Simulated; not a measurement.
# NaCl (Fm-3m): Cl_i (8-fold void), q = 0

How does the lattice of NaCl (Fm-3m) respond to Cl_i (8-fold void) at charge 0, and which states lie at the filling edge? The model is a cell of 54 host atoms with 1 Cl put in.

Method: plane-wave PAW DFT, PBEsol and HSE06; relaxation and single points of a defect supercell.

Most raw output is cut from this account.

In doubt: a hybrid run on one k-point (steps 3, 4), which bears on gaps, levels and energies.

**1. The structure**

The cell holds 55 atoms: 27 Na and 28 Cl. Its edges and angles: a = 11.883 Å, b = 11.883 Å, c = 11.883 Å, α = 60.0°, β = 60.0°, γ = 60.0°. It derives from NaCl (space group Fm-3m). Nearest the centre at fractional (0.250, 0.250, 0.917): Cl55 at 0.00 Å, Na25 at 2.43 Å, Cl2 at 2.43 Å, Na19 at 2.43 Å, Na7 at 2.43 Å, Cl12 at 2.43 Å, Cl24 at 2.43 Å, Na29 at 2.43 Å.

As a file:

```xyz
55
Lattice="0.0000 8.4029 8.4029 8.4029 0.0000 8.4029 8.4029 8.4029 0.0000" Properties=species:S:1:pos:R:3 pbc="T T T"
Na    0.0000    0.0000    0.0000
Cl    2.8010    2.8010    2.8010
Na    2.8010    2.8010    0.0000
Cl    5.6019    5.6019    2.8010
Na    5.6019    5.6019    0.0000
Cl    8.4029    8.4029    2.8010
Na    2.8010    0.0000    2.8010
Cl    5.6019    2.8010    5.6019
Na    5.6019    2.8010    2.8010
Cl    8.4029    5.6019    5.6019
Na    8.4029    5.6019    2.8010
Cl   11.2038    8.4029    5.6019
Na    5.6019    0.0000    5.6019
Cl    8.4029    2.8010    8.4029
Na    8.4029    2.8010    5.6019
Cl   11.2038    5.6019    8.4029
Na   11.2038    5.6019    5.6019
Cl   14.0048    8.4029    8.4029
Na    0.0000    2.8010    2.8010
Cl    2.8010    5.6019    5.6019
Na    2.8010    5.6019    2.8010
Cl    5.6019    8.4029    5.6019
Na    5.6019    8.4029    2.8010
Cl    8.4029   11.2038    5.6019
Na    2.8010    2.8010    5.6019
Cl    5.6019    5.6019    8.4029
Na    5.6019    5.6019    5.6019
Cl    8.4029    8.4029    8.4029
Na    8.4029    8.4029    5.6019
Cl   11.2038   11.2038    8.4029
Na    5.6019    2.8010    8.4029
Cl    8.4029    5.6019   11.2038
Na    8.4029    5.6019    8.4029
Cl   11.2038    8.4029   11.2038
Na   11.2038    8.4029    8.4029
Cl   14.0048   11.2038   11.2038
Na    0.0000    5.6019    5.6019
Cl    2.8010    8.4029    8.4029
Na    2.8010    8.4029    5.6019
Cl    5.6019   11.2038    8.4029
Na    5.6019   11.2038    5.6019
Cl    8.4029   14.0048    8.4029
Na    2.8010    5.6019    8.4029
Cl    5.6019    8.4029   11.2038
Na    5.6019    8.4029    8.4029
Cl    8.4029   11.2038   11.2038
Na    8.4029   11.2038    8.4029
Cl   11.2038   14.0048   11.2038
Na    5.6019    5.6019   11.2038
Cl    8.4029    8.4029   14.0048
Na    8.4029    8.4029   11.2038
Cl   11.2038   11.2038   14.0048
Na   11.2038   11.2038   11.2038
Cl   14.0048   14.0048   14.0048
Cl    9.8034    9.8034    4.2014
```

Screening for the image-charge correction: ε∞ = 2.56, ε0 = 6.02, from a response run on this crystal (DFPT, PBEsol) at that run's own cell.

The cell's shortest repeat is 11.9 Å.

Spin is on, and the cell's moment is fixed at 1 μB.

**2. Relaxing the atoms, PBEsol**

Each atom starts 0.05 Å or so off its site in a random direction: a symmetric start keeps its symmetry, and would miss off-centre moves and Jahn–Teller distortions. Forces are taken at one point at (¼, ¼, ¼). The electron count is odd, so at least one spin is unpaired; this run locks the moment at 1 μB.

Contents of q0_M1.relax/input.yaml:

```yaml
crystal:
  lattice:
    - [0.0, 2.80096063, 2.80096063]
    - [2.80096063, 0.0, 2.80096063]
    - [2.80096063, 2.80096063, 0.0]
  atoms:
    - { symbol: Na, position: [0.0, 0.0, 0.0] }
    - { symbol: Cl, position: [0.5, 0.5, 0.5] }
  supercell: [3, 3, 3]
  defects: [{ interstitial: { symbol: Cl, position: [0.25, 0.25, 0.916667] } }]
basis:
  ecutwfc: 420
  xc_grid: 2
hamiltonian:
  xc: pbesol
  pseudopotentials: { kind: paw, paw: { folder: soft_1 }, xc_functional: pbe }
kpoints:
  mp_grid: { grid: [1, 1, 1], shift: [0.25, 0.25, 0.25] }
magnetization:
  spin_polarized: true
  initial_magnetization: 1
  spin_locking: { lock_magnetization: hard }
scf:
  occupations: { method: fixed }
  max_iter: 60
output:
  forces: true
  charged_corrections:
    epsilon: 2.56
    static_epsilon: 6.02
    defect_position: [0.25, 0.25, 0.916667]
relax:
  f_tol: 0.02
  max_steps: 60
  random_displacement: { amplitude: 0.05, seed: 4923 }
checkpoint:
  write: "../q0_M1.relax.run"
  compress: false
  write_wavefunctions: true
  write_every: 100000
```

Run with:

```bash
dft run input.yaml --threads 4 --pin off --max-ram 14131MiB --backend cpu --events-out ev --progress --plain --runs-dir out
```

The job ended after 7.3 min (4 threads of Arm Neoverse V1, shared host; peak memory 3.4 GiB; 29 min of CPU time).

Relaxation path:

```
step  energy less that of the first step (eV)  largest force component (eV/Å)
   1                                   0.0000                          2.4493
   2                                  -2.2165                          1.1715
   3                                  -3.1881                          0.5205
   4                                  -3.5090                          0.3128
   5                                  -3.6402                          0.1390
   6                                  -3.7215                          0.1211
   7                                  -3.7807                          0.0600
   8                                  -3.7949                          0.0642
   9                                  -3.7952                          0.0660
  10                                  -3.7963                          0.0391
  11                                  -3.8002                          0.0411
  12                                  -3.8178                          0.1077
  13                                  -3.8596                          0.1198
  14                                  -3.8845                          0.1206
  15                                  -3.8929                          0.0469
  16                                  -3.8934                          0.0047
```

The atoms that moved most (Å, from the sites as typed, ahead of the random displacement):

```
atom      dx      dy      dz  length
Cl55  -0.504   0.504   1.374   1.547
Cl24  -0.925   0.925  -0.024   1.308
Na41  -0.356  -0.213  -0.027   0.416
Na37   0.213   0.355  -0.023   0.415
Na29  -0.112  -0.396  -0.028   0.412
Na25   0.396   0.112  -0.024   0.412
Cl12   0.187  -0.187  -0.026   0.266
Cl54  -0.175   0.175  -0.025   0.249
```

The largest force component ends at 0.0047 eV/Å, within the tolerance of 0.02 eV/Å. The energy fell by 3.89 eV, counted from the randomly displaced start.

Neighbours of Cl55 at the end:

```
atom  distance (Å)
Na25         2.512
Na29         2.512
Cl24         2.576
Na19         2.893
Na47         2.896
Cl12         2.958
 Cl2         3.544
Cl28         3.545
 Cl6         3.546
Cl30         3.548
```

**3. Geometry, HSE06**

A change of functional changes the forces, most of all where a carrier localises, so the structure is relaxed again under HSE06.

The sampling is now the zone centre alone.

Contents of q0_M1.hrelax/input.yaml:

```yaml
crystal:
  checkpoint: "../q0_M1.relax.run"
  host: checkpoint
basis:
  ecutwfc: 420
  xc_grid: 2
hamiltonian:
  xc: hse06
  pseudopotentials: { kind: paw, paw: { folder: soft_1 } }
kpoints:
  mp_grid: { grid: [1, 1, 1] }
magnetization:
  spin_polarized: true
  initial_magnetization: 1
  spin_locking: { lock_magnetization: hard }
scf:
  occupations: { method: fixed }
  max_iter: 60
output:
  forces: true
  charged_corrections:
    epsilon: 2.56
    static_epsilon: 6.02
    defect_position: [0.25, 0.25, 0.916667]
relax:
  f_tol: 0.03
  max_steps: 40
  escape_saddle: false
checkpoint:
  read: "../q0_M1.relax.run"
  write: "../q0_M1.hrelax.run"
  compress: false
  write_wavefunctions: true
  write_every: 100000
```

Run time: 10 min. Hardware: 4 threads; peak memory 3 GiB; 40 min of CPU time.

Relaxation path:

```
step  energy less that of the first step (eV)  largest force component (eV/Å)
   1                                   0.0000                          0.2033
   2                                  -0.0114                          0.0411
   3                                  -0.0128                          0.0162
```

The atoms that moved most (Å):

```
atom      dx      dy      dz  length
Cl24   0.026  -0.026  -0.001   0.037
Cl55  -0.025   0.025   0.000   0.035
Na47   0.002   0.000   0.031   0.031
Na19   0.000  -0.002  -0.031   0.031
Na13  -0.016  -0.014   0.000   0.022
Na17   0.014   0.016   0.000   0.022
Cl12  -0.014   0.014   0.000   0.020
Cl54   0.013  -0.013   0.000   0.019
```

The largest force component ends at 0.0162 eV/Å, within the tolerance of 0.03 eV/Å. The energy fell by 0.01 eV.

Neighbours of Cl55 at the end:

```
atom  distance (Å)
Cl24         2.503
Na25         2.519
Na29         2.519
Na19         2.906
Na47         2.908
Cl12         2.973
 Cl2         3.549
Cl28         3.550
 Cl6         3.551
Cl30         3.552
```

**4. Levels and charges at this geometry**

The energy is taken again at one point at (¼, ¼, ¼), on the same structure. This run also reports how far each state near the gap is spread, and the spin density at the nuclei.

The sampling is now one point at (¼, ¼, ¼).

Contents of q0_M1.hybq/input.yaml:

```yaml
crystal:
  checkpoint: "../q0_M1.hrelax.run"
  host: checkpoint
basis:
  ecutwfc: 420
  xc_grid: 2
hamiltonian:
  xc: hse06
  pseudopotentials: { kind: paw, paw: { folder: soft_1 } }
kpoints:
  mp_grid: { grid: [1, 1, 1], shift: [0.25, 0.25, 0.25] }
magnetization:
  spin_polarized: true
  initial_magnetization: 1
  spin_locking: { lock_magnetization: hard }
scf:
  occupations: { method: fermi_dirac, width: 0.01 }
  max_iter: 60
output:
  forces: true
  charged_corrections:
    epsilon: 2.56
    static_epsilon: 6.02
    defect_position: [0.25, 0.25, 0.916667]
  eigenvalues: true
  eigenstates: { localisation: true }
  populations: true
  efg: {}
  write_density: true
  write_potential: true
  volumetric_format: npy
checkpoint:
  read: "../q0_M1.hrelax.run"
  write: "../q0_M1.hybq.run"
  compress: false
  write_wavefunctions: false
  write_every: 100000
```

The job ended after 12 min (4 threads; peak memory 4.9 GiB).

Under HSE06 at one point at (¼, ¼, ¼) the largest force component on this structure is 0.01 eV/Å.

States next to the filling edge at the first k-point, on the run's own zero (eigenstates.tsv). The participation number counts the atoms that a state is spread over, of 55; bands count from 0.

```
spin  band  energy (eV)  occupation  participation  largest share on  share
down   213        0.239        1.00           20.6              Cl48   0.10
down   214        0.285        1.00            9.8              Cl24   0.21
down   215        0.370        1.00            9.6              Cl12   0.28
down   216        0.381        1.00           13.9              Cl54   0.19
down   217        0.397        1.00           10.0              Cl54   0.26
down   218        0.598        1.00            5.8              Cl24   0.29
down   219        4.085        0.00            3.1              Cl24   0.40
down   220        7.255        0.00           52.9              Na39   0.03
down   221        8.492        0.00           53.3              Na39   0.02
down   222        8.931        0.00           51.1              Cl32   0.03
down   223        8.973        0.00           50.0              Na39   0.03
  up   214        0.230        1.00           18.2              Cl18   0.08
  up   215        0.235        1.00           28.7              Cl18   0.05
  up   216        0.311        1.00           24.0              Cl18   0.06
  up   217        0.370        1.00           21.4              Cl16   0.08
  up   218        0.478        1.00            7.2              Cl24   0.24
  up   219        2.051        1.00            3.9              Cl24   0.32
  up   220        7.249        0.00           52.9              Na39   0.03
  up   221        8.488        0.00           53.3              Na39   0.02
  up   222        8.930        0.00           51.0              Cl32   0.03
  up   223        8.961        0.00           49.9              Cl20   0.03
  up   224        8.973        0.00           49.8              Cl54   0.03
```

Under HSE06 at one point at (¼, ¼, ¼), the highest filled state is spin up, spread over 4 of 55 atoms, and the lowest empty one, 2.03 eV above it, is spin down, spread over 3 of 55 atoms.

Valence electrons by atom (Löwdin), nearest atoms first, with the excess over far atoms of the same element, which can also hold differences between inequivalent host sites (the log counts sites from 0):

```
atom  distance from the centre (Å)  electrons  excess
Cl55                          1.57      7.382  -0.290
Na19                          2.33      8.283  -0.009
 Na7                          2.44      8.289  -0.003
 Cl6                          2.48      7.677   0.006
 Cl2                          2.48      7.677   0.005
Cl12                          2.62      7.630  -0.042
Na29                          2.71      8.293   0.002
Na25                          2.72      8.293   0.002
```

The largest moments in the atoms' spheres: Cl24 0.37, Cl55 0.36, Cl54 0.10, Cl12 0.09, Na47 0.00, Na19 0.00 μB.

Isotropic hyperfine couplings from the contact spin densities (Fermi contact term with core polarisation, no dipolar part), the largest:

```
atom  isotope  distance from the centre (Å)  contact spin density (e/Å³)  A (MHz)
Cl55     35Cl                          1.57                         1.00     65.0
Cl24     35Cl                          3.53                        0.911     59.2
Cl54     35Cl                          5.88                        0.379     24.6
Cl12     35Cl                          2.62                        0.302     19.6
Na13     23Na                          4.69                      -0.0115     -2.0
Na17     23Na                          4.69                      -0.0115     -2.0
Na37     23Na                          4.91                      -0.0109     -1.9
Na41     23Na                          4.91                      -0.0109     -1.9
Na47     23Na                          4.47                      -0.0109     -1.9
Na19     23Na                          2.33                      -0.0109     -1.9
```

Spin density in the ac plane at fractional y = 0.250, through the centre, with atoms of Cl within 0.45 Å of it.

Ten even steps from '0' (-0.01 e/Å³) to '9' (0.21 e/Å³), each cell a mean:
```
000000000000000000000000000000000
000000000000000000000000000000000
000000000000023100000000000000000
000000000000049610000000000000000
000000000000039930000000000000000
000000000000002320000000000000000
000000000000000000000000000000000
000000000000000000000000000000000
000000000000000000000000000000000
000000000000000000000000000000000
000000000000000000000000000000000
000000000000000000000000000000000
000000000000000000000000000000000
000000000000000000000000000000000
000000000000000000000000000000000
000000000000000000000000000000000
000000000000000000000000000000000
000000000000000000000000000000000
000000000000000000000000000000000
000000000000000000000000000000000
000000000000000000000000000000000
000000000000000000000000000000000
000000000000000000000000000000000
000000000000000000000000000000000
```
Columns run along a (11.9 Å), rows up along c (11.9 Å). Atoms in or near the plane, at fractional coordinates: Cl at (0.39, 0.83).

Valence density in the ac plane at fractional y = 0.250, through the centre, with atoms of Cl within 0.45 Å of it. It is the smooth field of the valence electrons, not physical close to the nuclei.

Ten even steps from '0' (0.0 e/Å³) to '9' (1.7 e/Å³), each cell a mean:
```
000000000001000000000000000000000
000000000024421000000000000000000
001110000138996200000000121100000
012442100027968620000001244310000
002465310003799831000000135531000
001244310000245521000000012321000
100011110000001100000121000110000
110000000000000000000011000000000
000000000000000000000000000000000
000000000000000000000000000000000
011210000000011100000000111000000
012443100000124421000001233210000
002465310000024653100000245521000
000234310000012443100000023431000
100011110001000111100000001111000
110000000000100000000001000000000
000000000000000000000000000000000
000000000000000000000000000000000
011221000000112210000000121000000
012453100000124531000001244310000
001465310000014653100000145531000
000134310000001343100000013431000
000001110000000011000000000111000
010000000000000000000001000000000
```
Columns run along a (11.9 Å), rows up along c (11.9 Å). Atoms in or near the plane, at fractional coordinates: Cl at (0.39, 0.83).

Electrostatic potential energy in the ac plane at fractional y = 0.250, through the centre, with atoms of Cl within 0.45 Å of it. With pseudopotentials it is smooth inside the atoms' cores, unlike the true potential.

Ten even steps from '0' (-11 eV) to '9' (8 eV), each cell a mean:
```
877789999998889999999987788999998
988899999974468999999998889999999
998889999950002799999999888999999
997437999970000179999999743689999
997301699996100048988889851168998
788743689988742268987678887578887
567888888877888899987435789999876
556899999876789999998644689999987
777889999987778999999877788999998
988899999998888999999998889999999
998889999999888899999999888999999
997436999999874479999999855799999
998401689889873016899999840278988
788854688877887436888778875468887
567898898865678888988766788889876
556899999876568999998765689999987
877899999988778899999887788999998
988899999999888999999998889999999
998789999999987899999999888999999
997325899999873258999999743699999
998400689888884016899899840168998
788864688877788646888778886468887
667899999877778999998766789889987
656799999988778999998766679999987
```
Columns run along a (11.9 Å; values clipped at the 3rd and 97th percentile), rows up along c (11.9 Å). Atoms in or near the plane, at fractional coordinates: Cl at (0.39, 0.83).

From the caveats of place-levels on the HSE06 run of this state at one point at (¼, ¼, ¼), each cut to its opening words:

- charge 0 (1 μB): its alignment with the host at atomic sites is doubtful: the mean over the far sites moves by +0.0632 eV from their farther parts to their nearer, more than [...]
- charge 0 (1 μB): its displacements don't fall off away from the defect: farther atoms stand 0.08 Å off the host's places
- charge 0 (1 μB): flagged: stability check not made

**5. What came out**

```yaml
charge: 0
total_moment: 1.00 μB, locked in the input
energy_gained_in_the_first_finished_relaxation_of_this_state_as_set_up: 3.89 eV, from the start as set up
largest_displacement_from_the_places_given_at_the_start_hse06: 1.60 Å, counted against the far atoms
neighbours_of_cl55_hse06: Cl 2.50, Na 2.52, Na 2.52, Na 2.91, Na 2.91, Cl 2.97 Å
highest_filled_state_at_the_first_k_point: spin up, spread over 4 of 55 atoms
lowest_empty_state_at_the_first_k_point: 2.03 eV above it, spin down, spread over 3 of 55 atoms
largest_moment_in_an_atom_s_sphere: 0.37 μB on Cl24, 3.5 Å from the centre; 1 other comes within a tenth of that
largest_contact_hyperfine_coupling: 65 MHz (35Cl, Cl55)
```

At charge 0 the cell relaxes by 3.89 eV from its start (a figure that depends in part on that start) in its first finished relaxation; after the last one (HSE06) atoms stand up to 1.60 Å from the places given at the start; at the first k-point the highest filled state is spread over 4 of 55 atoms and the lowest empty one lies 2.03 eV above it. place-levels (HSE06) holds charge 0 at 1 μB, and puts (+1/0) at 2.12 eV and (0/−1) at 3.08 eV above the valence top, with a gap of 6.57 eV. The energy fell by 3.893 eV from the randomly displaced start; against the sites as typed, Cl55 ends farthest off, by 1.55 Å. Cl55 ends 1.55 Å from where it was put, so the defect's name tells the start alone. Under HSE06, from the first step to the last the energy fell by 0.013 eV, and the largest move was 0.037 Å (Cl24). What this leaves open: one k-point off the zone centre stands for the whole zone.

[Logs are printed without paths, hosts, clocks, repeated set-up lines and the standing remarks that a program may print on its own settings, such as how far it seeks lower states.]

[Hosts, paths, dates, database ids (printed as entryN), source tags and the programs' standing remarks are cut or masked in the printed files.]

[A defect's name tells the site on which it was built; relaxed atoms can leave that site.]

[For some hosts the program warned that the k-mesh of the response run may be too coarse for force constants and the static dielectric constant; such warnings are not shown here.]
